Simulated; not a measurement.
## VAg3O4 (C2/c): the LDA gap against the k mesh of the density

Aim: see how gap, energy and time of VAg3O4 (C2/c) follow the k mesh of the density.

Program: an electronic-structure code. Level of theory: DFT, LDA, plane waves, PAW. Results are calculated unless marked as measured.

**1. The structure**

The structure is monoclinic, space group C2/c (No. 15). The conventional cell has a = 10.177 Å, b = 4.979 Å, c = 10.215 Å, α = 90.00°, β = 115.69°, γ = 90.00°. V has 4 O at 1.71 to 1.74 Å nearest. Nearest to Ag lie 4 O at 2.17 to 2.51 Å. Nearest to Ag lie 4 O at 2.36 to 2.38 Å. O has 1 V at 1.74 Å and 3 Ag at 2.17 to 2.45 Å nearest. Nearest to O lie 1 V at 1.71 Å and 3 Ag at 2.20 to 2.51 Å. Farther neighbours and most contacts between anions are not listed.

Structure file:

```cif
data_structure
_symmetry_space_group_name_H-M 'P 1'
_symmetry_Int_Tables_number 1
_cell_length_a 5.6646
_cell_length_b 5.6646
_cell_length_c 10.2149
_cell_angle_alpha 112.915
_cell_angle_beta 112.915
_cell_angle_gamma 52.138
_cell_volume 233.20
loop_
_atom_site_label
_atom_site_type_symbol
_atom_site_fract_x
_atom_site_fract_y
_atom_site_fract_z
_atom_site_occupancy
V1 V 0.53616 0.46384 0.25000 1
V2 V 0.46384 0.53616 0.75000 1
Ag3 Ag 0.21932 0.30098 0.40231 1
Ag4 Ag 0.69902 0.78068 0.09769 1
Ag5 Ag 0.78068 0.69902 0.59769 1
Ag6 Ag 0.30098 0.21932 0.90231 1
Ag7 Ag 0.00000 0.00000 0.00000 1
Ag8 Ag 0.00000 0.00000 0.50000 1
O9 O 0.85462 0.38242 0.21073 1
O10 O 0.61758 0.14538 0.28927 1
O11 O 0.14538 0.61758 0.78927 1
O12 O 0.38242 0.85462 0.71073 1
O13 O 0.24073 0.57213 0.10270 1
O14 O 0.42787 0.75927 0.39730 1
O15 O 0.75927 0.42787 0.89730 1
O16 O 0.57213 0.24073 0.60270 1
```

The cell and positions come from the Crystallography Open Database and are kept as given unless a step says otherwise. The default PAW set here is soft_2. Its files were made with PBE.

**2. k mesh of the density: 2×2×2**

input.yaml reads:

```yaml
crystal:
  lattice:
    - [5.08835, -2.48935, 0.0]
    - [5.08835, 2.48935, 0.0]
    - [-4.4278563185, 0.0, 9.2053392351]
  atoms:
    - { symbol: V, position: [0.53616, 0.46384, 0.25] }
    - { symbol: V, position: [0.46384, 0.53616, 0.75] }
    - { symbol: Ag, position: [0.21932, 0.30098, 0.40231] }
    - { symbol: Ag, position: [0.69902, 0.78068, 0.09769] }
    - { symbol: Ag, position: [0.78068, 0.69902, 0.59769] }
    - { symbol: Ag, position: [0.30098, 0.21932, 0.90231] }
    - { symbol: Ag, position: [0.0, 0.0, 0.0] }
    - { symbol: Ag, position: [0.0, 0.0, 0.5] }
    - { symbol: O, position: [0.85462, 0.38242, 0.21073] }
    - { symbol: O, position: [0.61758, 0.14538, 0.28927] }
    - { symbol: O, position: [0.14538, 0.61758, 0.78927] }
    - { symbol: O, position: [0.38242, 0.85462, 0.71073] }
    - { symbol: O, position: [0.24073, 0.57213, 0.1027] }
    - { symbol: O, position: [0.42787, 0.75927, 0.3973] }
    - { symbol: O, position: [0.75927, 0.42787, 0.8973] }
    - { symbol: O, position: [0.57213, 0.24073, 0.6027] }
kpoints:
  mp_grid: { grid: [2, 2, 2] }
  band_path:
    path:
      - [0.0, 0.0, 0.0]
      - [-0.32367949, 0.32367949, 0.0]
      - [-0.67632051, -0.32367949, 0.0]
      - [-0.5, -0.5, 0.0]
      - [-0.5, -0.5, 0.5]
      - [-0.70813895, -0.29186105, 0.5]
      - [-0.29186105, 0.29186105, 0.5]
      - [0.0, 0.0, 0.5]
      - [-0.291311541, 0.291311541, 0.0]
      - [-0.097103847, 0.097103847, 0.0]
      - [-0.161839745, 0.161839745, 0.0]
    npoints: 1
hamiltonian:
  xc: lda
scf:
  occupations: { method: fixed }
  n_extra_bands: 9
output:
  eigenvalues: true
```

On the command line:

```
dft run input.yaml --threads 24 --pin off --max-ram 82944MiB --backend cuda --events-out ev --progress --plain --runs-dir out --devices 1 --max-vram 78GiB
```

Numbers of over 12 decimals in the logs are rounded to 6 here.

Log:

```text
scf.n_extra_bands = 9 over 94 filled bands (N_el = 188.0): the run solves 103 bands
GPUs: using 1 of 1 available (devices: 1).
Engine: dft, aarch64-unknown-linux-gnu
Pseudopotentials: kind: paw
Pseudopotential: V, paw, valence charge 13, recommended cutoff 420 eV (normal), V.paw
Pseudopotential: Ag, paw, valence charge 19, recommended cutoff 420 eV (normal), Ag.paw
Pseudopotential: O, paw, valence charge 6, recommended cutoff 420 eV (normal), O.paw
Functional definition: SPW92
  exchange = slater_x
  correlation = pw_c
device memory: the entry about to start is reckoned to put 11.0 GiB on a device that reports 134.0 GiB free (of which the cap on the GPU budget leaves the run 78.0 GiB)
GPU FFT provider: cuFFT
GPU libraries: cuBLAS 13.8.1, cuFFT 12.4.0, cuSOLVER 12.3.2
GPU matrix products: emulated (plane waves: as basis.precision tells), large ones in fixed point in workspaces of 1.00 GiB
Crystal: 16 atoms, lattice volume = 233.202 Å³
Basis set: ecut = 420 eV, 4553 PW (Γ)
Bands: 103, of which v1, the nominal top of the filled ones, is band 94 counted from 1 (93 counted from 0)
Symmetry: 4 space group operations
Space group: C2/c (ITA 15), of the structure as read, at distance tolerance 6.2e-5 Å
k-points: 6 of 8
Non-local potential: V, projectors of the file, l = 0: 3, l = 1: 2, l = 2: 3, l = 3: 1
Non-local potential: Ag, projectors of the file, l = 0: 3, l = 1: 2, l = 2: 2, l = 3: 1
Non-local potential: O, projectors of the file, l = 0: 2, l = 1: 2, l = 2: 1
PAW form: soft (Blöchl's): semilocal exchange-correlation on the pseudo side does not see the compensation charge
PAW frozen core: V, regenerated for the run's functional, and the local potential with it (the file was generated under x = pbe(κ = 0.804, μ = 0.219515), c = pbe(β = 0.066725))
PAW frozen core: Ag, regenerated for the run's functional, and the local potential with it (the file was generated under x = pbe(κ = 0.804, μ = 0.219515), c = pbe(β = 0.066725))
PAW frozen core: O, regenerated for the run's functional, and the local potential with it (the file was generated under x = pbe(κ = 0.804, μ = 0.219515), c = pbe(β = 0.066725))
PAW one-centre angular grid: V, 590 points (default); XC on 64 Gauss nodes
PAW one-centre angular grid: Ag, 590 points (default); XC on 64 Gauss nodes
PAW one-centre angular grid: O, 110 points (default); XC on 64 Gauss nodes
Initial density: superposition of atomic densities (neutral atoms: chi_scale 0, normalization atom), corrected by the library's trained network
Initial wavefunctions: pseudopotential atomic-orbital guess
GPU buffer pool allocated for 115200 grid points (all kernels)
GPU transforms: local potential and band sums: pruned to the plane-wave sphere, on 40×40×72
Functional: x = slater, c = lda
SCF iter   1: F=—  HF=-54908.436618 eV  |F-HF|=—  |Δ(HF+E_count)|=         —  Δρ=1.81e-2  dr2=7.16e-1  ethr=1.77e-3  ⟨swp⟩=4.0  Hψ=1927  notcnv=0  defer=20
preconditioner: auto → Resta (q_TF=auto, 2.632 Å⁻¹)  ε∞=14.2  [insulator: Δε(μ)=0.885 eV  Ē_g=7.454 eV  n_scr=72 (ndim 8)  ℏωp=27.1 eV  f_vac=0.078  ε∞_Penn≈14.2]
SCF iter   2: F=—  HF=-54908.304312 eV  |F-HF|=—  |Δ(HF+E_count)|=   1.32e-1  Δρ=1.05e-2  dr2=2.75e-1  ethr=3.81e-4  ⟨swp⟩=2.3  Hψ=1062  notcnv=0  defer=37
SCF iter   3: F=—  HF=-54908.275897 eV  |F-HF|=—  |Δ(HF+E_count)|=   2.84e-2  Δρ=4.68e-3  dr2=5.44e-2  ethr=1.46e-4  ⟨swp⟩=2.2  Hψ=1037  notcnv=0  defer=32
SCF iter   4: F=—  HF=-54908.269011 eV  |F-HF|=—  |Δ(HF+E_count)|=   6.89e-3  Δρ=2.07e-3  dr2=1.09e-2  ethr=2.89e-5  ⟨swp⟩=2.0  Hψ=926  notcnv=0  defer=42
SCF iter   5: F=—  HF=-54908.264842 eV  |F-HF|=—  |Δ(HF+E_count)|=   4.17e-3  Δρ=7.64e-4  dr2=1.51e-3  ethr=5.80e-6  ⟨swp⟩=2.0  Hψ=929  notcnv=0  defer=42
SCF iter   6: F=—  HF=-54908.264534 eV  |F-HF|=—  |Δ(HF+E_count)|=   3.08e-4  Δρ=2.78e-4  dr2=2.18e-4  ethr=8.04e-7  ⟨swp⟩=2.0  Hψ=960  notcnv=0  defer=38
SCF iter   7: F=—  HF=-54908.263823 eV  |F-HF|=—  |Δ(HF+E_count)|=   7.11e-4  Δρ=8.65e-5  dr2=2.33e-5  ethr=1.16e-7  ⟨swp⟩=2.0  Hψ=926  notcnv=0  defer=15
SCF iter   8: F=—  HF=-54908.266204 eV  |F-HF|=—  |Δ(HF+E_count)|=   2.38e-3  Δρ=4.49e-5  dr2=6.41e-6  ethr=1.24e-8  ⟨swp⟩=2.8  Hψ=1073  notcnv=0  defer=15
SCF iter   9: F=—  HF=-54908.266203 eV  |F-HF|=—  |Δ(HF+E_count)|=   4.31e-7  Δρ=9.67e-6  dr2=3.89e-7  ethr=3.41e-9  ⟨swp⟩=2.0  Hψ=914  notcnv=0  defer=15
SCF iter  10: F=—  HF=-54908.266203 eV  |F-HF|=—  |Δ(HF+E_count)|=   1.48e-8  Δρ=7.28e-6  dr2=1.55e-7  ethr=5.32e-11  ⟨swp⟩=8.3  Hψ=1638  notcnv=0
SCF iter  11: F=-54908.266203 eV  HF=-54908.266203 eV  |F-HF|=9.32e-9  |Δ(HF+E_count)|=   2.13e-8  Δρ=2.16e-6  dr2=1.18e-8  ethr=5.32e-11  ⟨swp⟩=2.0  Hψ=1102  notcnv=0
SCF 1 converged in 11 iterations: F = -54908.266203 eV  dr2 = 1.18e-8
[...]
device memory: the entry about to start is reckoned to put 11.1 GiB on a device that reports 133.9 GiB free (of which the cap on the GPU budget leaves the run 78.0 GiB)
NSCF: frozen V_eff on 11 k-points
SCF converged after 11 iterations
Free energy (F): -54908.266203 eV
Harris-Foulkes:  -54908.266203 eV  (|F-HF|=9.32e-9)
Internal energy: -54908.266203 eV  (E = F + TS)
E sigma→0 (E₀):  -54908.266203 eV
Fermi energy:    9.354442 eV
--- Per-component energies (eV) ---
  E_band       = -2591.483408
  E_kinetic    = 5213.505721
  E_local      = -21886.547794  (includes V_loc(G=0)·N_el)
  E_nonlocal   = 845.682523
  E_hartree    = 9436.093114
  E_xc         = -1922.625135
  E_vxc        = -2459.535231  (∫ρ·V_xc dr)
  E_paw        = -25926.255554  (= ΣΔE_a)
  E_vpaw       = -3176.785182  (= ΣTr[D̂ρ^β])
  E_aug_tail   = 0.021687  (compensation charges beyond the density's cutoff)
  E_ewald      = -20673.957281
  E_core_change = 5.816516  (= ΣΔE_core)
  E_smearing   = -0.000000  (= −TS)
  E_closure    = -0.000000  (closes the sum)
  Σ components = -54908.266203   (vs F -54908.266203, Δ=0.00e0)
--- Band table (eV; the first three rows and the last of 6) ---
  k-point 0: bands = [... 90 lower, 8.6523, 8.7596, 8.8185, 8.9261, 10.3117, 11.3500, 11.5060, 11.5680, ... 5 higher]
  k-point 1: bands = [... 90 lower, 8.5832, 8.5832, 9.1010, 9.1010, 10.6134, 10.6134, 11.4748, 11.4748, ... 5 higher]
  k-point 2: bands = [... 90 lower, 8.4740, 8.6669, 9.1345, 9.1915, 10.9877, 11.4734, 11.5047, 11.7862, ... 5 higher]
  k-point 5: bands = [... 90 lower, 8.6728, 8.6728, 9.1589, 9.1589, 10.9863, 10.9863, 11.1740, 11.1740, ... 5 higher]
```

Run time: 1.3 s. Hardware: 1 × NVIDIA GB200 (shared by 2 runs) with 24 threads of Arm Neoverse V2, shared host; peak memory 1.1 GiB; 3.6 s of CPU time.

In the SCF lines HF is the Harris–Foulkes energy and dr2 the Hartree energy of the density residual, in eV; the loop may stop once dr2 is under the threshold and the program's other checks hold. Hψ counts applications of the Hamiltonian.

Numbers from this step:

| Item | Value |
| --- | --- |
| gap | 0.8134 eV |
| valence top at | k = (-0.291, 0.291, 0.000) |
| conduction bottom at | k = (-0.097, 0.097, 0.000) |
| least direct gap | 1.073 eV |

The gap is indirect, with the least direct gap 0.26 eV higher.

**3. k mesh of the density: 4×4×2**

Edit input.yaml of step 2 so:

```diff
@@ -23,3 +23,3 @@
 kpoints:
-  mp_grid: { grid: [2, 2, 2] }
+  mp_grid: { grid: [4, 4, 2] }
   band_path:
```

Log:

```text
[...]
GPUs: using 1 of 1 available (devices: 1).
[...]
GPU FFT provider: cuFFT
GPU libraries: cuBLAS 13.8.1, cuFFT 12.4.0, cuSOLVER 12.3.2
[...]
Crystal: 16 atoms, lattice volume = 233.202 Å³
Basis set: ecut = 420 eV, 4553 PW (Γ)
Bands: 103, of which v1, the nominal top of the filled ones, is band 94 counted from 1 (93 counted from 0)
[... 1 set-up line as in the run before ...]
[...]
--- Band table (eV; the first three rows and the last of 14) ---
  k-point 0: bands = [... 90 lower, 8.6492, 8.7536, 8.8183, 8.9193, 10.3105, 11.3564, 11.5153, 11.5699, ... 5 higher]
  k-point 1: bands = [... 90 lower, 8.5803, 8.5803, 9.0968, 9.0968, 10.6137, 10.6137, 11.4816, 11.4816, ... 5 higher]
  k-point 2: bands = [... 90 lower, 8.4842, 8.6789, 8.8074, 9.1872, 10.4307, 11.3908, 11.5265, 11.5941, ... 5 higher]
  k-point 13: bands = [... 90 lower, 8.6683, 8.6683, 9.1568, 9.1568, 10.9902, 10.9902, 11.1755, 11.1755, ... 5 higher]
[key lines of the parts left out:]
SCF converged after 10 iterations
Free energy (F): -54908.302080 eV
Fermi energy:    9.452703 eV
```

The job ended after 1.5 s (1 × NVIDIA GB200 (shared by 2 runs) with 24 threads; peak memory 1 GiB).

This step gave:

* gap: 0.8148 eV
* valence top at: k = (-0.291, 0.291, 0.000)
* conduction bottom at: k = (-0.097, 0.097, 0.000)
* least direct gap: 1.076 eV

The gap is 0.815 eV, +0.001 eV from the run before at this level.

**4. k mesh of the density: 6×6×4 (the default)**

input.yaml, the sections that differ from step 3:

```yaml
kpoints:
  mp_grid: { grid: [6, 6, 4] }
  band_path:
    path:
      - [[0.0, 0.0, 0.0], [-0.32367949, 0.32367949, 0.0]]
      - [[-0.67632051, -0.32367949, 0.0], [-0.5, -0.5, 0.0], [0.0, 0.0, 0.0], [-0.5, -0.5, 0.5], [-0.70813895, -0.29186105, 0.5]]
      - [[-0.29186105, 0.29186105, 0.5], [0.0, 0.0, 0.5], [0.0, 0.0, 0.0]]
      - [[-0.5, 0.0, 0.5], [0.0, 0.0, 0.0], [-0.5, 0.0, 0.0]]
    npoints: 10
scf:
  occupations: { method: fermi_dirac, width: 0.02 }
  n_extra_bands: 9
# crystal, hamiltonian, output: as in step 3
```

Log:

```text
[...]
GPUs: using 1 of 1 available (devices: 1).
[...]
GPU FFT provider: cuFFT
GPU libraries: cuBLAS 13.8.1, cuFFT 12.4.0, cuSOLVER 12.3.2
[...]
Crystal: 16 atoms, lattice volume = 233.202 Å³
Basis set: ecut = 420 eV, 4553 PW (Γ)
Bands: 103, of which v1, the nominal top of the filled ones, is band 94 counted from 1 (93 counted from 0)
[... 1 set-up line as in the run before ...]
[...]
--- Band table (eV; the first three rows and the last of 47) ---
  k-point 0: bands = [... 90 lower, 8.6492, 8.7535, 8.8182, 8.9192, 10.3105, 11.3566, 11.5155, 11.5699, ... 5 higher]
  k-point 1: bands = [... 90 lower, 8.6323, 8.6605, 8.8880, 9.0894, 10.3648, 11.0818, 11.3943, 11.5648, ... 5 higher]
  k-point 2: bands = [... 90 lower, 8.5802, 8.5802, 9.0967, 9.0967, 10.6137, 10.6137, 11.4818, 11.4818, ... 5 higher]
  k-point 46: bands = [... 90 lower, 8.6682, 8.6682, 9.1567, 9.1567, 10.9902, 10.9902, 11.1755, 11.1755, ... 5 higher]
[key lines of the parts left out:]
SCF converged after 10 iterations
Free energy (F): -54908.302478 eV
Fermi energy:    9.871146 eV
```

Elapsed: 4 s, on 1 × NVIDIA GB200 (shared by 2 runs) with 24 threads; peak memory 1.1 GiB.

This step gave:

- gap: 0.8149 eV
- valence top at: k = (-0.291, 0.291, 0.000)
- conduction bottom at: k = (-0.097, 0.097, 0.000)
- least direct gap: 1.076 eV

The gap is 0.815 eV, as in the run before at this level.

**5. k mesh of the density: 8×8×4**

input.yaml, the sections that differ from step 4:

```yaml
kpoints:
  mp_grid: { grid: [8, 8, 4] }
  band_path:
    path:
      - [0.0, 0.0, 0.0]
      - [-0.32367949, 0.32367949, 0.0]
      - [-0.67632051, -0.32367949, 0.0]
      - [-0.5, -0.5, 0.0]
      - [-0.5, -0.5, 0.5]
      - [-0.70813895, -0.29186105, 0.5]
      - [-0.29186105, 0.29186105, 0.5]
      - [0.0, 0.0, 0.5]
      - [-0.291311541, 0.291311541, 0.0]
      - [-0.097103847, 0.097103847, 0.0]
      - [-0.161839745, 0.161839745, 0.0]
    npoints: 1
scf:
  occupations: { method: fixed }
  n_extra_bands: 9
# crystal, hamiltonian, output: as in step 4
```

Log:

```text
[...]
GPUs: using 1 of 1 available (devices: 1).
[...]
concurrent solve slots: 20 of 24 are kept, ahead of what memory takes: no pass of the eigensolver takes more rounds on 20
[...]
GPU FFT provider: cuFFT
GPU libraries: cuBLAS 13.8.1, cuFFT 12.4.0, cuSOLVER 12.3.2
[...]
Crystal: 16 atoms, lattice volume = 233.202 Å³
Basis set: ecut = 420 eV, 4553 PW (Γ)
[...]
--- Band table (eV; the first three rows and the last of 78) ---
  k-point 0: bands = [... 90 lower, 8.6492, 8.7535, 8.8182, 8.9192, 10.3105, 11.3566, 11.5155, 11.5699, ... 5 higher]
  k-point 1: bands = [... 90 lower, 8.6323, 8.6605, 8.8880, 9.0894, 10.3648, 11.0818, 11.3943, 11.5648, ... 5 higher]
  k-point 2: bands = [... 90 lower, 8.5802, 8.5802, 9.0967, 9.0967, 10.6137, 10.6137, 11.4818, 11.4818, ... 5 higher]
  k-point 77: bands = [... 90 lower, 8.6682, 8.6682, 9.1567, 9.1567, 10.9902, 10.9902, 11.1755, 11.1755, ... 5 higher]
[key lines of the parts left out:]
SCF converged after 10 iterations
Free energy (F): -54908.302627 eV
Fermi energy:    9.452620 eV
```

Run time: 4.6 s. Hardware: 1 × NVIDIA GB200 (shared by 2 runs) with 24 threads; peak memory 1 GiB.

This step gave:

```
gap                  : 0.8149 eV
valence top at       : k = (-0.291, 0.291, 0.000)
conduction bottom at : k = (-0.097, 0.097, 0.000)
least direct gap     : 1.076 eV
```

The gap is 0.815 eV, as in the run before at this level.

**6. The series**

Differences are against the last row; a negative gap means that bands overlap, and a run with a band path holds that path's time. Times are wall times on 1 × NVIDIA GB200 (shared by 2 runs) with 24 threads of Arm Neoverse V2, shared host, good to a factor of about two.

```tsv
k mesh of the density	gap (eV)	direct gap (eV)	gap error (eV)	energy error (meV/atom)	irreducible k	time
2×2×2	0.813	1.073	−0.001	+2.3	6	1.3 s
4×4×2	0.815	1.076	+0.000	+0.0	14	1.5 s
6×6×4	0.815	1.076	+0.000	+0.0	47	4 s
8×8×4	0.815	1.076	+0.000	+0.0	78	4.6 s
```

**7. Results**

```
2×2×2 : 0.813 eV
4×4×2 : 0.815 eV
6×6×4 : 0.815 eV
8×8×4 : 0.815 eV
```

The gap holds to 0.02 eV from 2×2×2 on, the cheapest setting tried. At 2×2×2 the gap is off by −0.001 eV and the energy by +2 meV/atom. The gap is read over the mesh and added points near the edges, so meshes differ mainly through the density and, for a hybrid, the exchange operator. The runs have no spin polarisation. For a closed low-spin shell that is the natural state; where a d or f shell is open it is a constraint, and the gap is then not the crystal's own.

[Paths, hosts, dates, memory and timing lines, banners, echoed tables and standing remarks are left out of the program output.]

[Logs are printed without paths, hosts, clocks, repeated set-up lines and the standing remarks that a program may print on its own settings, such as how far it seeks lower states.]

[Runs of the session that timed out or met a known fault of the program may be left out.]

[Cells called generated may have been cut or substituted from an entry of the Crystallography Open Database or the Materials Project.]

[Hosts, paths, dates, database ids (printed as entryN), source tags and the programs' standing remarks are cut or masked in the printed files.]
